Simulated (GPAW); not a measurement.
Planning a run of GPAW 26.7.0 on ZrSe3 (P2_1/m). The input:

```python
import json
import numpy as np
from gpaw.mpi import world
from gpaw.response.g0w0 import G0W0

gw = G0W0('full.gpw',
    filename='gw',
    kpts=[0, 1, 6],
    bands=(28, 32),
    ecut=80,
    nbands=308,
    integrate_gamma='WS',
    ppa=True)
gw.calculate()
res = {mode: {k: v for k, v in r.items() if k != 'sigma_eskwn'}
       for mode, r in gw.all_results.items()}

if world.rank == 0:
    with open('result.json', 'w') as f:
        json.dump(res, f, default=lambda x: x.tolist())
```

```sh
mpirun -n 12 gpaw python run.py
```

The stored states that it reads are on a 2×4×2 mesh. Symmetry: P2_1/m, No. 11, monoclinic system. The conventional cell has a = 5.411 Å, b = 3.749 Å, c = 9.444 Å, α = 90.00°, β = 97.48°, γ = 90.00°. Nearest to Zr lie 8 Se at 2.72 to 2.87 Å. Nearest to Se lie 4 Zr at 2.72 to 2.87 Å. Nearest to Se lie 1 Se at 2.34 Å and 2 Zr at 2.73 Å. Nearest to Se lie 1 Se at 2.34 Å and 2 Zr at 2.74 Å. Farther neighbours and most contacts between anions are not listed.

Q: Estimate wall time and host memory on 12 MPI ranks of Intel Xeon Platinum 8375C at 2.90GHz (Ice Lake), shared host.

It took 3.1 min; on shared hardware allow 93 s to 6.2 min. Peak host memory was 5.8 GiB.

The screening grows as filled bands × empty bands × pairs of k points, times the square of the screening basis for the matrix.

[Paths, hosts, dates, memory and timing lines, banners, echoed tables and standing remarks are left out of the program output.]

[Logs are printed without paths, hosts, clocks, repeated set-up lines and the standing remarks that a program may print on its own settings, such as how far it seeks lower states.]

[Runs of the session that timed out or met a known fault of the program may be left out.]

[Hosts, paths, dates, database ids (printed as entryN), source tags and the programs' standing remarks are cut or masked in the printed files.]
